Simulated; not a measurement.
# The PbSe/KCl superlattice along [001]: levels across the interface, part 2 of 2

Wanted: how the levels line up in the PbSe/KCl superlattice along [001]. Spin–orbit coupling is left out of the bands throughout.

DFT, LDA, plane-wave PAW, default files, scalar-relativistic.

So far: Starting point; Layer-resolved bands, DOS and potential.

**2. Layer-resolved bands, DOS and potential (continued)**

Shapes are the site's partial DOS without matrix elements, which overweights lines from ligand s bands. Emission peaks, by row:

```csv
line,energy (eV),height (%)
Se K-beta valence,-1.539,100
"Se K-beta valence, E along x",-1.589,98.73
"Se K-beta valence, E along y",-1.589,98.73
"Se K-beta valence, E along z",-1.439,102.8
Se L3-N1,-11.94,100
Se L3-N1,-7.539,14.89
Cl K-beta,-2.939,100
"Cl K-beta, E along x",-2.889,104.9
"Cl K-beta, E along y",-2.889,104.9
"Cl K-beta, E along z",-2.989,90.88
"Cl L2,3",-14.64,100
```

The spectra weight each projected shell by its atomic cross section (Dirac–Hartree–Slater) and angular factor, for unpolarised light with the analyser at 60° from the beam. Broadening, on top of any smearing of the DOS itself: a Gaussian of 0.6 eV and a Lorentzian of 0.2 eV plus 0.08 times the binding energy (full widths), Fermi edge at 20 K. Curves are cut 10 eV under the photon energy, above any shell that the free atom's threshold puts out of reach, or at the lower edge of the window: 10.7 eV at 21.2 eV, 28.1 eV at 40.8 eV, 29.5 eV at 150 eV, 29.5 eV at 1486.7 eV and 29.5 eV at 5414.7 eV. A star in tables and legends marks shells that hold the states left over by the projection (0.3 % of the filled ones), a stand-in for orbitals that the files don't project on. Dipole terms alone, which is rough above 3 keV; no background, satellites or final-state effects.

How the area divides among the shells (%):

```csv
shell,21.2 eV,40.8 eV,150 eV,1486.7 eV,5414.7 eV
Pb 6s,2.0,0.1,0.8,1.8,4.0
Pb 6p,5.2,0.6,0.4,0.9,1.8
Pb 5d,0.0,92.8,22.5,66.2,72.3
Se 4s,0.0,0.3,3.2,3.7,5.5
Se 4p,34.8,1.5,4.1,5.9,4.1
K 3s,0.0,0.0,5.4,4.2,4.2
K 3p,0.0,2.4,34.5,8.8,2.8
Cl 3s,0.0,0.8,6.6,4.5,4.1
Cl 3p,57.9,1.4,22.3,4.0,1.1
```

Regions along c: PbSe middle from 1.5 to 4.4 Å, KCl middle from 13.5 to 16.5 Å.

States with weight above 0.08 nearest the zero at M of the zone, within the window kept, -7.3 to 6.2 eV (levels that the program groups as degenerate share a row):

```csv
E (eV),"weight, total","weight, PbSe middle","weight, KCl middle"
-3.07,2.00,0.14,0.20
-2.85,1.00,0.01,0.81
-2.85,1.00,0.00,0.02
-2.82,2.00,0.23,0.64
-2.79,2.00,0.03,0.08
-2.62,2.00,0.29,0.14
-2.12,1.00,0.28,0.00
-2.12,1.00,0.16,0.01
-0.85,1.00,0.32,0.00
-0.85,1.00,0.08,0.00
```

States with weight above 0.08 nearest the zero at Γ of the zone, within the window kept, -7.3 to 6.2 eV (levels that the program groups as degenerate share a row):

```csv
E (eV),"weight, total","weight, PbSe middle","weight, KCl middle"
-2.67,2.00,0.03,0.13
-2.54,2.00,0.22,0.18
-2.52,2.00,0.01,0.70
-2.31,2.00,0.35,0.02
-1.89,1.00,0.08,0.04
-1.70,2.00,0.28,0.00
-1.40,2.00,0.59,0.00
-0.99,1.00,0.34,0.00
-0.55,1.00,0.18,0.00
2.21,1.00,0.14,0.07
```

The largest force component on a free atom is 0.010 eV/Å, so the atoms are at rest for these settings too.

**3. An end member: PbSe**

System of this step: PbSe. The structure is tetragonal, space group I4/mmm (No. 139). Conventional cell: a = 4.389 Å, b = 4.389 Å, c = 6.268 Å, α = 90.00°, β = 90.00°, γ = 90.00°. Pb has 6 Se at 3.10 to 3.13 Å nearest. Nearest to Se lie 6 Pb at 3.10 to 3.13 Å. Farther neighbours and most contacts between anions are not listed.

The pure end member fixes one end of the scale.

The input, input.yaml:

```yaml
crystal:
  lattice:
    - [4.3890966436, 0.0, 0.0]
    - [0.0, 4.3890966436, 0.0]
    - [0.0, 0.0, 6.2677233989]
  atoms:
    - { symbol: Pb, position: [0.0, 0.0, 0.0] }
    - { symbol: Se, position: [0.5, 0.5, 0.0] }
    - { symbol: Pb, position: [0.5, 0.5, 0.5] }
    - { symbol: Se, position: [0.0, 0.0, 0.5] }
kpoints:
  mp_grid: { grid: [8, 8, 6] }
scf:
  occupations: { method: fermi_dirac, width: 0.02 }
  n_extra_bands: 8
hamiltonian:
  xc: lda
  pseudopotentials: { kind: paw }
output:
  forces: true
  stress: true
  write_potential: true
  volumetric_format: []
  dos:
    projected: true
    de: 0.05
    e_range: [-30, 12]
    nscf_kmesh: { grid: [10, 10, 8] }
```

Command:

```sh
> dft run input.yaml --threads 3 --pin off --max-ram 8192MiB --backend cpu --events-out ev --progress --plain --runs-dir out
```

Run time: 17 s. Hardware: 3 threads of Intel Xeon at 2.80GHz (Skylake/Cascade Lake), shared host; peak memory 0.54 GiB.

This step gave:

- free energy: -33973.1574 eV
- Fermi energy: 7.980 eV
- symmetry operations: 32
- pressure: -4.317 GPa
- gap on the k-mesh: 0.3334 eV
- share of occupied states in no projected shell: 0.0023 of the occupied states in the window

The DOS has structure finer than the step of the table below, so its rows give means over 1 eV, whole bins alone (the curve runs from -18.2 to 4.34 eV). Peaks (eV: height): total -16.6: 141; Se 4p -8.1: 0.855, -1.7: 3.58, -0.7: 3.57, 4.2: 1.40; Pb 6s -8.1: 4.35, -0.7: 0.603; Se 4s -12.0: 7.62; Pb 6p -12.2: 0.823, -2.9: 1.21, 2.2: 2.40, 4.2: 3.18.

The DOS by E, zero at the valence-band maximum; means over each step; values in states/eV/cell:

```csv
E (eV),total,Se 4p,Pb 6s,Se 4s,Pb 6p,Pb 5d
-17,17.1,0.0304,6.4e-4,0.0396,0.00679,17.0
-16,2.94,0.00251,5.2e-5,1.9e-4,6.5e-4,2.93
-15,0,0,0,0,0,0
-14,0,0,0,0,0,0
-13,0.781,0.00790,0.108,0.572,0.0913,0.00191
-12,3.22,0.00963,0.0968,2.71,0.361,0.0417
-11,0,0,0,0,0,0
-10,0,0,0,0,0,0
-9,0.0357,0.00815,0.0270,3.1e-4,1.6e-4,0
-8,3.44,0.511,2.73,0.165,0.0316,0.00289
-7,0.520,0.0487,0.378,0.0914,0.00149,2.7e-4
-6,0.00113,2.1e-5,8.2e-4,2.9e-4,0,0
-5,0.00377,0.00198,1.9e-5,0,0.00174,0
-4,1.10,0.614,0.0187,0.00550,0.453,0.00147
-3,3.05,1.95,0.0566,0.0254,0.995,0.00585
-2,4.11,3.02,0.115,0.0375,0.903,0.0110
-1,3.48,2.69,0.327,0.0252,0.390,0.0108
0,0.259,0.184,0.0431,0.00292,0.0248,5.6e-4
1,0.867,0.0997,0.0132,0.0946,0.634,4.7e-4
2,2.63,0.324,0.0296,0.147,2.06,0.00133
3,2.71,0.544,0.0255,0.0474,1.97,0.00145
```

Simulated valence spectra by photon energy, shown to 13 eV, since a deeper line would dwarf them at some energies; the 100 % can be that line's tail at the edge; this run's widths, added to any smearing of the DOS itself: Gaussian 0.45 eV, Lorentzian 0.2 eV plus 0.03 an eV of depth. Intensity against binding energy, zero at the valence-band maximum; values in % of the maximum within 13 eV:

```csv
binding energy (eV),21.2 eV,150 eV,1486.7 eV,5950 eV
-1,1.78,1.64,2.28,1.55
0,9.40,6.98,8.49,5.47
1,79.8,54.7,63.3,38.2
2,96.5,63.1,73.0,43.8
3,69.1,43.9,51.8,33.8
4,26.1,16.8,20.6,14.6
5,3.22,3.35,4.84,3.83
6,1.77,3.31,5.05,4.72
7,5.20,11.9,16.2,19.3
8,23.0,37.5,52.8,68.1
9,3.04,7.32,11.2,11.7
10,0.772,6.15,9.49,8.30
11,-,13.5,17.4,15.6
12,-,93.6,93.7,93.5
```

From the valence-band maximum. Table of planar mean, electrostatic potential by z:

```csv
z (Å),"planar mean, electrostatic potential (eV)"
0.00,-8.37
0.28,-7.90
0.42,-7.15
0.70,-3.84
0.84,-1.43
1.11,2.05
1.25,2.77
1.53,3.37
1.67,3.31
1.95,2.46
2.09,1.48
2.37,-2.65
2.51,-4.91
2.79,-7.58
2.92,-8.13
3.20,-8.35
3.34,-8.13
3.62,-6.57
3.76,-4.91
4.04,-0.273
4.18,1.48
4.46,3.01
4.60,3.31
4.87,3.19
5.01,2.77
5.29,0.714
5.43,-1.43
5.71,-5.83
5.85,-7.15
6.13,-8.27
```

The spectra weight each projected shell by its atomic cross section (Dirac–Hartree–Slater) and angular factor, for unpolarised light with the analyser at 60° from the beam. Broadening, on top of any smearing of the DOS itself: a Gaussian of 0.45 eV and a Lorentzian of 0.2 eV plus 0.03 times the binding energy (full widths), Fermi edge at 20 K. Curves are cut 10 eV under the photon energy, above any shell that the free atom's threshold puts out of reach, or at the lower edge of the window: 11 eV at 21.2 eV, 18.2 eV at 150 eV, 18.2 eV at 1486.7 eV and 18.2 eV at 5950 eV. Dipole terms alone, which is rough above 3 keV; no background, satellites or final-state effects.

Share of each shell in the spectrum's area (%), by photon energy:

```csv
shell,21.2 eV,150 eV,1486.7 eV,5950 eV
Pb 6s,4.9,2.7,2.3,4.9
Pb 6p,12.5,1.3,1.1,2.2
Pb 5d,0.0,72.5,84.5,81.8
Se 4s,0.0,10.5,4.8,6.6
Se 4p,82.6,13.1,7.4,4.4
```

**4. An end member: KCl**

System of this step: KCl. It takes space group I4/mmm (No. 139, tetragonal). Conventional cell: a = 4.389 Å, b = 4.389 Å, c = 6.075 Å, α = 90.00°, β = 90.00°, γ = 90.00°. K has 6 Cl at 3.04 to 3.10 Å nearest. Nearest to Cl lie 6 K at 3.04 to 3.10 Å. Farther neighbours and most contacts between anions are not listed.

input.yaml, the sections that differ from step 3:

```yaml
crystal:
  lattice:
    - [4.3890966436, 0.0, 0.0]
    - [0.0, 4.3890966436, 0.0]
    - [0.0, 0.0, 6.0746844755]
  atoms:
    - { symbol: K, position: [0.0, 0.0, 0.0] }
    - { symbol: Cl, position: [0.5, 0.5, 0.0] }
    - { symbol: K, position: [0.5, 0.5, 0.5] }
    - { symbol: Cl, position: [0.0, 0.0, 0.5] }
# kpoints, scf, hamiltonian, output: as in step 3
```

It took 13 s on 3 threads; peak memory 0.45 GiB.

This step gave:

| Item | Value |
| --- | --- |
| free energy | -5088.5644 eV |
| Fermi energy | 3.524 eV |
| pressure | -0.8936 GPa |
| gap on the k-mesh | 4.939 eV |
| share of occupied states in no projected shell | 0.004 of the occupied states in the window |

From the valence-band maximum. Planar mean, electrostatic potential against z:

z (Å), planar mean, electrostatic potential (eV) and a bar from the least value:
```
     0.00      -5.45 
     0.27      -4.06 ####
     0.54      -0.39 #############
     0.81       3.47 #######################
     1.08       5.30 ############################
     1.35       5.92 ##############################
     1.75       5.83 ##############################
     2.02       5.00 ###########################
     2.29       2.66 #####################
     2.56      -1.45 ##########
     2.83      -4.65 ##
     3.10      -5.36 
     3.37      -3.31 ######
     3.64       0.68 ################
     3.91       4.12 #########################
     4.18       5.52 #############################
     4.59       6.01 ##############################
     4.86       5.70 #############################
     5.13       4.62 ##########################
     5.40       1.72 ###################
     5.67      -2.43 ########
     5.94      -5.09 #
```

The spectra weight each projected shell by its atomic cross section (Dirac–Hartree–Slater) and angular factor, for linear light with the analyser at 0° from the polarisation. Broadening, on top of any smearing of the DOS itself: a Gaussian of 0.3 eV and a Lorentzian of 0.05 eV plus 0.03 times the binding energy (full widths), Fermi edge at 300 K. Curves are cut 10 eV under the photon energy, above any shell that the free atom's threshold puts out of reach, or at the lower edge of the window: 9.4 eV at 21.2 eV, 27.5 eV at 60 eV, 27.5 eV at 1486.7 eV, 27.5 eV at 2984.3 eV and 27.5 eV at 5414.7 eV. Dipole terms alone, which is rough above 3 keV; no background, satellites or final-state effects.

Share of each shell in the spectrum's area (%), by photon energy:

```csv
shell,21.2 eV,60 eV,1486.7 eV,2984.3 eV,5414.7 eV
K 3s,0.0,20.2,29.7,40.5,48.5
K 3p,0.0,24.2,33.7,22.1,13.5
Cl 3s,0.0,21.0,21.7,28.2,32.5
Cl 3p,99.9,34.2,14.7,8.8,5.1
```

Cross sections used, in Mb an electron:

```csv
shell,21.2 eV,60 eV,1486.7 eV,2984.3 eV,5414.7 eV
K 3s,-,0.22,0.0019,4.2e-4,9.8e-5
K 3p,-,0.18,8.2e-4,9.8e-5,1.4e-5
Cl 3s,-,0.20,0.0012,2.5e-4,5.8e-5
Cl 3p,2.7,0.18,3.8e-4,4.2e-5,5.6e-6
```

**5. Outcome**

```
valence top of KCl above that of PbSe : -2.60 eV (mean potential over one period in the middle of each side, tied to the strained bulks)
gaps of the strained bulks            : PbSe 0.33 eV, KCl 4.94 eV
```

In words: The valence top of KCl above that of PbSe comes to -2.60 eV. Step by step: the mean potential in the middle of the PbSe side and of the KCl side, each less its bulk's mean potential counted from that bulk's valence top, puts the two valence tops at +0.16 and -2.44 eV on the superlattice's scale. A full set of core levels wasn't obtained in this session. At 21.2 eV the valence spectrum has its highest listed peak within 10.2 eV at 2.9 eV (Cl 3p). At 1486.7 eV the valence spectrum has its highest listed peaks within 13 eV at 2.8 eV (Cl 3p) and 12.8 eV (K 3p), and the deeper Pb 5d line at 16.3 eV is higher still (without the spin–orbit splitting that a measurement shows). The shell named is the one with most of the intensity, cross sections included, not always the one with most states there. Semilocal functionals put filled localised shells such as Pb 5d too near the top of the filled states. Spin–orbit coupling is left out, which matters for the heavy atoms here. The offset carries the semilocal error of both valence tops and lacks spin–orbit coupling, and each side is only a few planes thick. Semilocal gaps are too small as a rule, though leaving out spin–orbit coupling widens those of lead and tin salts.

[Logs are printed without paths, hosts, clocks, repeated set-up lines and the standing remarks that a program may print on its own settings, such as how far it seeks lower states.]

[Hosts, paths, dates, database ids (printed as entryN), source tags and the programs' standing remarks are cut or masked in the printed files.]

[Maps of the electrostatic potential energy from the program leave out the sawtooth potential of an applied field or a dipole correction, so their vacuum need not be flat; work functions include it.]
